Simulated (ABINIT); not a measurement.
## Beyond one shot: PbSe (Clausthalite)

Wanted: G0W0 and self-consistent gaps of PbSe (Clausthalite), with the cost of the cycles.

Method: PBE and many-body steps on it, plane waves, in ABINIT 10.8.3.

## (1) The structure

Symmetry: Fm-3m, No. 225, cubic system. The conventional cell has a = 6.121 Å, b = 6.121 Å, c = 6.121 Å, α = 90.00°, β = 90.00°, γ = 90.00°. Nearest to Pb lie 6 Se at 3.06 Å. Nearest to Se lie 6 Pb at 3.06 Å. Farther neighbours and most contacts between anions are not listed.

The cell and positions come from the Crystallography Open Database and are kept as given unless a step says otherwise. Spin-orbit coupling is left out unless a step names it.

## (2) Empty states on the mesh, 4×4×4 mesh, 167 bands

This step: ABINIT 10.8.3; DFT, PBE, plane waves, norm-conserving pseudopotentials.

The sums over transitions need many empty states on a uniform mesh; this step solves for them.

Input file run.abi:

```
acell 3*1.0 Angstrom
rprim 
  -0.000000000000 3.060650000000 3.060650000000
  3.060650000000 0.000000000000 3.060650000000
  3.060650000000 3.060650000000 -0.000000000000
ntypat 2
znucl 82 34
natom 2
typat 1 2
xred 
  0.000000000000 0.000000000000 0.000000000000
  0.500000000000 0.500000000000 0.500000000000
pp_dirpath "pseudos"
pseudos "Pb.upf, Se.upf"
ecut 48
ngkpt 4 4 4
nshiftk 1
shiftk 0 0 0
kptopt 1
chksymbreak 0
iscf -2
irdden 1
istwfk *1
nband 167
nbdbuf 14
tolwfr 1e-09
nstep 60
prtvol 0
indata_prefix "in"
outdata_prefix "out"
tmpdata_prefix "tmp"
```

On the command line:

```console
$ OMP_NUM_THREADS=1 mpirun -n 4 abinit run.abi > log
```

Numbers of over 12 decimals in the logs are rounded to 6 here.

The program printed:

```text
.Version 10.8.3 of ABINIT. v10.8.2 released Aug 2026.

 Symmetries : space group Fm -3 m (#225); Bravais cF (face-center cubic)
[... echo of the input left out ...]
== DATASET  1 ==================================================================
-   mpi_nproc: 4, omp_nthreads: 1 (-1 if OMP is not activated)

--- !DatasetInfo
iteration_state: {dtset: 1, }
dimensions: {natom: 2, nkpt: 8, mband: 167, nsppol: 1, nspinor: 1, nspden: 1, mpw: 6183, }
cutoff_energies: {ecut:  48.0, pawecutdg:  -1.0, }
[...]
3.42566    3.42566    3.45468    3.45469    3.45469    3.48906    3.48906    3.55154
   3.55154    3.55154    3.55374    3.58952    3.58952    3.58952    3.64336    3.64766
   3.64766    3.64766    3.71922    3.71922    3.71922    3.80979    3.81038
 prteigrs : prtvol=0 or 1, do not print more k-points.

== END DATASET(S) ==============================================================
================================================================================

 -outvars: echo values of variables after computation  --------
            nband         167
             nkpt           8
          spgroup         225
 [... the other variables as echoed above ...]

 Calculation completed.
```

It took 66 s on 4 MPI ranks of Intel Xeon 6975P-C (Granite Rapids), shared host; peak memory 0.5 GiB; 4.4 min of CPU time.

This step gave:

| Property | Result |
| --- | --- |
| gap | 0.2961 eV |
| k of the valence top | 0.5, 0, 0 |
| k of the conduction bottom | 0.5, 0, 0 |
| least direct gap | 0.2961 eV |
| k points computed | 8 |
| lowest point of the top converged band, above the valence top | 89.4465 eV |

On this mesh the gap is 0.296 eV.

The density comes from a self-consistent run that is not shown.

## (3) Screening, 4×4×4 mesh, 153 bands, screening to 163.3 eV

The RPA dielectric matrix is built and inverted for each q.

This step: RPA screening on PBE, plane waves, norm-conserving pseudopotentials.

run.abi: that of step 2 with these lines changed.

```diff
@@ -20,10 +20,11 @@
 chksymbreak 0
-iscf -2
-irdden 1
 istwfk *1
-nband 167
-nbdbuf 14
-tolwfr 1e-09
-nstep 60
-prtvol 0
+occopt 1
+irdwfk 1
+optdriver 3
+nband 153
+ecuteps 6
+inclvkb 2
+awtr 1
+symchi 1
 indata_prefix "in"
```

The program printed:

```text
.Version 10.8.3 of ABINIT. v10.8.2 released Aug 2026.

 Symmetries : space group Fm -3 m (#225); Bravais cF (face-center cubic)
[... echo of the input left out ...]
== DATASET  1 ==================================================================
-   mpi_nproc: 4, omp_nthreads: 1 (-1 if OMP is not activated)

--- !DatasetInfo
iteration_state: {dtset: 1, }
dimensions: {natom: 2, nkpt: 8, mband: 153, nsppol: 1, nspinor: 1, nspden: 1, mpw: 6183, }
cutoff_energies: {ecut:  48.0, pawecutdg:  -1.0, }
electrons: {nelect:   4.60000000E+01, charge:   0.00000000E+00, occopt:   1.00000000E+00, tsmear:   1.00000000E-02, }

 SCREENING: Calculation of the susceptibility and dielectric matrices

 Based on a program developped by R.W. Godby, V. Olevano, G. Onida, and L. Reining.
 Incorporated in ABINIT by V. Olevano, G.-M. Rignanese, and M. Torrent.
.Using double precision arithmetic ; gwpc =  8

[... cell and pseudopotentials left out ...]
--------------------------------------------------------------------------------

 ==== K-mesh for the wavefunctions ====
 Number of points in the irreducible wedge :     8
[... list of points left out ...]
 Together with 48 symmetry operations and time-reversal symmetry
 yields    64 points in the full Brillouin Zone.

 ==== Q-mesh for the screening function ====
 Number of points in the irreducible wedge :     8
[... list of points left out ...]
 Together with 48 symmetry operations and time-reversal symmetry
 yields    64 points in the full Brillouin Zone.

 setmesh: FFT mesh size selected  =    36x   36x   36
          total number of points  =        46656

 vcoul_init : cutoff-mode = AUXILIARY_FUNCTION
 q-points for optical limit:   1
     1)      0.000010    0.000020    0.000030

- screening: taking advantage of time-reversal symmetry
- Maximum band index for partially occupied states nbvw = 23
- Remaining bands to be divided among processors   nbcw = 130
- Number of bands treated by each node ~32

 Number of electrons calculated from density =   46.0000; Expected =   46.0000
 average of density, n =  0.118875
 r_s =    1.2617
 omega_plasma =   33.2584 [eV]

 calculating chi0 at frequencies [eV] :
  1    0.000000E+00    0.000000E+00
  2    0.000000E+00    3.325835E+01

--------------------------------------------------------------------------------
  q-point number  1        q = ( 0.000000, 0.000000, 0.000000) [r.l.u.]
--------------------------------------------------------------------------------
[... chi0 elements left out ...]
 For q-point:  0.000010 0.000020 0.000030
  dielectric constant = 107.1401
  dielectric constant without local fields = 117.0359

  Average fulfillment of the sum rule on Im[epsilon] for q-point    1 :     56.95  [%]
[... wings left out ...]
  q-point number  2        q = ( 0.250000, 0.000000, 0.000000) [r.l.u.]
--------------------------------------------------------------------------------
[... chi0 elements left out ...]
  Average fulfillment of the sum rule on Im[epsilon] for q-point    2 :     65.40  [%]

 [... 6 further q-points ...]
```

The job ended after 87 s (4 MPI ranks; peak memory 2 GiB).

This step gave:

```
ε∞ with local fields, on this mesh, along the program's q direction : 107.1
the same without local fields                                       : 117.0
plasma frequency                                                    : 33.26 eV
plane waves in the screening matrix                                 : 283
```

Local fields lower ε∞ by 8 %. The value itself is an artefact of the mesh, where one narrow direct gap carries too much weight.

## (4) G0W0

The self-energy is evaluated for the states that the input lists, and the levels follow from it, in one-shot runs by the linearised quasiparticle equation.

This step: G0W0 on PBE, plane waves, norm-conserving pseudopotentials.

run.abi: that of step 3 with these lines changed.

```diff
@@ -23,8 +23,17 @@
 irdwfk 1
-optdriver 3
+optdriver 4
 nband 153
+gwcalctyp 0
+ecutsigx 48
+symsigma 1
+nkptgw 2
+kptgw 
+  0.5000000000 0.0000000000 0.0000000000
+  0.0000000000 0.0000000000 0.0000000000
+bdgw 
+  21 26
+  21 26
 ecuteps 6
-inclvkb 2
-awtr 1
-symchi 1
+irdscr 1
+ppmodel 1
 indata_prefix "in"
```

The program printed:

```text
.Version 10.8.3 of ABINIT. v10.8.2 released Aug 2026.

 Symmetries : space group Fm -3 m (#225); Bravais cF (face-center cubic)
[... echo of the input left out ...]
== DATASET  1 ==================================================================
-   mpi_nproc: 4, omp_nthreads: 1 (-1 if OMP is not activated)

--- !DatasetInfo
iteration_state: {dtset: 1, }
dimensions: {natom: 2, nkpt: 8, mband: 153, nsppol: 1, nspinor: 1, nspden: 1, mpw: 6183, }
cutoff_energies: {ecut:  48.0, pawecutdg:  -1.0, }
electrons: {nelect:   4.60000000E+01, charge:   0.00000000E+00, occopt:   1.00000000E+00, tsmear:   1.00000000E-02, }

 SIGMA: Calculation of the GW corrections

 Based on a program developped by R.W. Godby, V. Olevano, G. Onida, and L. Reining.
 Incorporated in ABINIT by V. Olevano, G.-M. Rignanese, and M. Torrent.
.Using double precision arithmetic ; gwpc =  8

[... cell and pseudopotentials left out ...]
--------------------------------------------------------------------------------

 ==== K-mesh for the wavefunctions ====
 Number of points in the irreducible wedge :     8
[... list of points left out ...]
 Together with 48 symmetry operations and time-reversal symmetry
 yields    64 points in the full Brillouin Zone.

 ==== Q-mesh for screening function ====
 Number of points in the irreducible wedge :     8
[... list of points left out ...]
 Together with 48 symmetry operations and time-reversal symmetry
 yields    64 points in the full Brillouin Zone.

 vcoul_init : cutoff-mode = AUXILIARY_FUNCTION
 q-points for optical limit:   1
     1)      0.000010    0.000020    0.000030
 setmesh: FFT mesh size selected  =    54x   54x   54
          total number of points  =       157464

 Number of electrons calculated from density =   46.0000; Expected =   46.0000
 average of density, n =  0.118875
 r_s =    1.2617
 omega_plasma =   33.2584 [eV]

 === KS Band Gaps ===
  >>>> For spin  1
   Minimum direct gap =   0.2959 [eV], located at k-point      :   0.5000  0.0000  0.0000
   Fundamental gap    =   0.2959 [eV], Top of valence bands at :   0.5000  0.0000  0.0000
                                       Bottom of conduction at :   0.5000  0.0000  0.0000
 SIGMA fundamental parameters:
 PLASMON POLE MODEL  1
 number of plane-waves for SigmaX                 6183
 number of plane-waves for SigmaC and W            283
 number of plane-waves for wavefunctions          6183
 number of bands                                   153
 number of independent spin polarizations            1
 number of spinorial components                      1
 number of k-points in IBZ                           8
 number of q-points in IBZ                           8
 number of symmetry operations                      48
 number of k-points in BZ                           64
 number of q-points in BZ                           64
 number of frequencies for dSigma/dE                 9
 frequency step for dSigma/dE [eV]                0.25
 number of omega for Sigma on real axis              0
 max omega for Sigma on real axis  [eV]           0.00
 zcut for avoiding poles [eV]                     0.10

 EPSILON^-1 parameters (SCR file):
 dimension of the eps^-1 matrix on file            283
 dimension of the eps^-1 matrix used               283
 number of plane-waves for wavefunctions          6183
 number of bands                                   153
 number of q-points in IBZ                           8
 number of frequencies                               2
 number of real frequencies                          1
 number of imag frequencies                          1

 matrix elements of self-energy operator (all in [eV])

 Perturbative Calculation

--- !SelfEnergy_ee
iteration_state: {dtset: 1, }
kpoint     : [   0.500,    0.000,    0.000, ]
spin       : 1
KS_gap     :    0.296
QP_gap     :    0.345
Delta_QP_KS:    0.049
data: !SigmaeeData |
     Band     E0 <VxcDFT>   SigX SigC(E0)      Z dSigC/dE  Sig(E)    E-E0       E
       21   5.727 -13.877 -16.260   1.803   0.786  -0.272 -14.333  -0.456   5.270
       22   5.727 -13.877 -16.260   1.803   0.786  -0.272 -14.333  -0.456   5.270
       23   7.196 -14.437 -15.504   0.761   0.798  -0.253 -14.682  -0.245   6.951
       24   7.492 -10.428  -7.248  -3.420   0.813  -0.231 -10.623  -0.195   7.296
       25   8.899 -10.877  -7.330  -3.632   0.811  -0.234 -10.946  -0.069   8.830
       26   8.899 -10.877  -7.330  -3.632   0.811  -0.234 -10.946  -0.069   8.830

--- !SelfEnergy_ee
iteration_state: {dtset: 1, }
kpoint     : [   0.000,    0.000,    0.000, ]
spin       : 1
KS_gap     :    6.592
QP_gap     :    7.184
Delta_QP_KS:    0.592
data: !SigmaeeData |
     Band     E0 <VxcDFT>   SigX SigC(E0)      Z dSigC/dE  Sig(E)    E-E0       E
[...]
24  11.911 -12.072  -7.231  -4.692   0.794  -0.259 -11.954   0.119  12.029
       25  11.911 -12.072  -7.231  -4.692   0.794  -0.259 -11.954   0.119  12.029
       26  11.911 -12.072  -7.231  -4.692   0.794  -0.259 -11.954   0.119  12.029

== END DATASET(S) ==============================================================
================================================================================

 -outvars: echo values of variables after computation  --------
           etotal      0.0000000000E+00
            nband         153
             nkpt           8
          spgroup         225
 [... the other variables as echoed above ...]

 Calculation completed.
```

The job ended after 18 s (4 MPI ranks; peak memory 1.7 GiB).

This step gave:

```
G0W0 gap on the points computed              : 0.3450 eV
starting gap on the mesh                     : 0.2961 eV
k of the valence top                         : 0.5, 0, 0
k of the conduction bottom                   : 0.5, 0, 0
Z at the valence top                         : 0.798
Z at the conduction bottom                   : 0.813
least direct G0W0 gap on the computed points : 0.3450 eV
```

The gap on the mesh goes from 0.30 eV to 0.35 eV, a correction of +0.05 eV.

## (5) QSGW, cycle 1

This step: QSGW on PBE, plane waves, norm-conserving pseudopotentials.

run.abi: that of step 4 with these lines changed.

```diff
@@ -25,12 +25,24 @@
 nband 153
-gwcalctyp 0
+gwcalctyp 28
 ecutsigx 48
-symsigma 1
-nkptgw 2
+symsigma 0
+nkptgw 8
 kptgw 
+  0.0000000000 0.0000000000 0.0000000000
+  0.2500000000 0.0000000000 0.0000000000
   0.5000000000 0.0000000000 0.0000000000
-  0.0000000000 0.0000000000 0.0000000000
+  0.2500000000 0.2500000000 0.0000000000
+  0.5000000000 0.2500000000 0.0000000000
+  -0.2500000000 0.2500000000 0.0000000000
+  0.5000000000 0.5000000000 0.0000000000
+  -0.2500000000 0.5000000000 0.2500000000
 bdgw 
-  21 26
-  21 26
+  20 36
+  20 36
+  20 36
+  20 36
+  20 36
+  20 36
+  20 36
+  20 36
 ecuteps 6
@@ -38,2 +50,3 @@
 ppmodel 1
+rhoqpmix 0.3
 indata_prefix "in"
```

The program printed:

```text
.Version 10.8.3 of ABINIT. v10.8.2 released Aug 2026.

 Symmetries : space group Fm -3 m (#225); Bravais cF (face-center cubic)
[... echo of the input left out ...]
== DATASET  1 ==================================================================
-   mpi_nproc: 4, omp_nthreads: 1 (-1 if OMP is not activated)

--- !DatasetInfo
iteration_state: {dtset: 1, }
dimensions: {natom: 2, nkpt: 8, mband: 153, nsppol: 1, nspinor: 1, nspden: 1, mpw: 6183, }
cutoff_energies: {ecut:  48.0, pawecutdg:  -1.0, }
electrons: {nelect:   4.60000000E+01, charge:   0.00000000E+00, occopt:   1.00000000E+00, tsmear:   1.00000000E-02, }

 SIGMA: Calculation of the GW corrections

 Based on a program developped by R.W. Godby, V. Olevano, G. Onida, and L. Reining.
 Incorporated in ABINIT by V. Olevano, G.-M. Rignanese, and M. Torrent.
.Using double precision arithmetic ; gwpc =  8

[... cell and pseudopotentials left out ...]
--------------------------------------------------------------------------------

 ==== K-mesh for the wavefunctions ====
 Number of points in the irreducible wedge :     8
[... list of points left out ...]
 Together with 48 symmetry operations and time-reversal symmetry
 yields    64 points in the full Brillouin Zone.

 ==== Q-mesh for screening function ====
 Number of points in the irreducible wedge :     8
[... list of points left out ...]
 Together with 48 symmetry operations and time-reversal symmetry
 yields    64 points in the full Brillouin Zone.

 vcoul_init : cutoff-mode = AUXILIARY_FUNCTION
 q-points for optical limit:   1
     1)      0.000010    0.000020    0.000030
 setmesh: FFT mesh size selected  =    54x   54x   54
          total number of points  =       157464

 Number of electrons calculated from density =   46.0000; Expected =   46.0000
[...]
spin       : 1
KS_gap     :    6.935
QP_gap     :    7.349
Delta_QP_KS:    0.413
data: !SigmaeeData |
     Band     E_DFT   <VxcDFT>   E(N-1)  <Hhartree>   SigX  SigC[E(N-1)]    Z     dSigC/dE  Sig[E(N)]  DeltaE  E(N)_pert E(N)_diago
[...]
--- !SelfEnergy_ee
iteration_state: {dtset: 1, }
kpoint     : [  -0.250,    0.500,    0.250, ]
spin       : 1
KS_gap     :    2.688
QP_gap     :    3.081
Delta_QP_KS:    0.393
data: !SigmaeeData |
     Band     E_DFT   <VxcDFT>   E(N-1)  <Hhartree>   SigX  SigC[E(N-1)]    Z     dSigC/dE  Sig[E(N)]  DeltaE  E(N)_pert E(N)_diago
[...]
35    23.726    -9.509    23.726    33.234    -3.510    -6.550     1.000     0.000   -10.060    -0.551    23.175    23.175
       36    24.778   -12.214    24.778    36.992    -5.279    -6.879     1.000     0.000   -12.159     0.055    24.833    24.836

 New Fermi energy :        2.596407E-01 Ha ,    7.065184E+00 eV

 === QP Band Gaps ===
  >>>> For spin  1
   Minimum direct gap =   0.3576 [eV], located at k-point      :   0.5000  0.0000  0.0000
   Fundamental gap    =   0.3576 [eV], Top of valence bands at :   0.5000  0.0000  0.0000
                                       Bottom of conduction at :   0.5000  0.0000  0.0000

 writing QP data on file : out_QPS

 Convergence of QP corrections
 >>>>> For spin  1 <<<<<
.  kptgw no:  1; Maximum DeltaE = ( -12.270   0.000) for band index:  4
.  kptgw no:  2; Maximum DeltaE = ( -12.159  -0.001) for band index:  1
.  kptgw no:  3; Maximum DeltaE = (  -0.135  -0.010) for band index:  1
[...]
.  kptgw no:  7; Maximum DeltaE = (  -0.290  -0.004) for band index:  2
.  kptgw no:  8; Maximum DeltaE = (  -0.180  -0.002) for band index:  2

== END DATASET(S) ==============================================================
================================================================================

 -outvars: echo values of variables after computation  --------
           etotal      0.0000000000E+00
            nband         153
             nkpt           8
          spgroup         225
 [... the other variables as echoed above ...]

 Calculation completed.
```

The job ended after 8.4 min (4 MPI ranks; peak memory 2.9 GiB; 33 min of CPU time).

Numbers from this step:

```yaml
quasiparticle_gap_on_the_mesh: 0.3580 eV
gap_of_the_density_functional_on_the_mesh: 0.2961 eV
k_of_the_valence_top: 0.5, 0, 0
k_of_the_conduction_bottom: 0.5, 0, 0
z_at_the_valence_top: 1
z_at_the_conduction_bottom: 1
least_direct_quasiparticle_gap_on_the_computed_points: 0.3580 eV
```

Against G0W0 in ABINIT (4×4×4 mesh, 153 bands, screening to 163.3 eV, Godby-Needs plasmon pole), the gap moves by +0.013 eV.

(Continued in part 2 of 3.)

[Paths, hosts, dates, memory and timing lines, banners, echoed tables and standing remarks are left out of the program output.]

[Logs are printed without paths, hosts, clocks, repeated set-up lines and the standing remarks that a program may print on its own settings, such as how far it seeks lower states.]

[Runs of the session that timed out or met a known fault of the program may be left out.]

[Hosts, paths, dates, database ids (printed as entryN), source tags and the programs' standing remarks are cut or masked in the printed files.]

[G0W0 gaps are taken among the corrected bands and points alone; a level outside them can change the order at an edge.]

[Where the unnamed code stands beside ABINIT at settings called matched, ABINIT's density can come from a denser mesh and the files from another edition; pairs whose starting gaps differed by over 0.03 eV were left out, so agreement reads better than it is.]
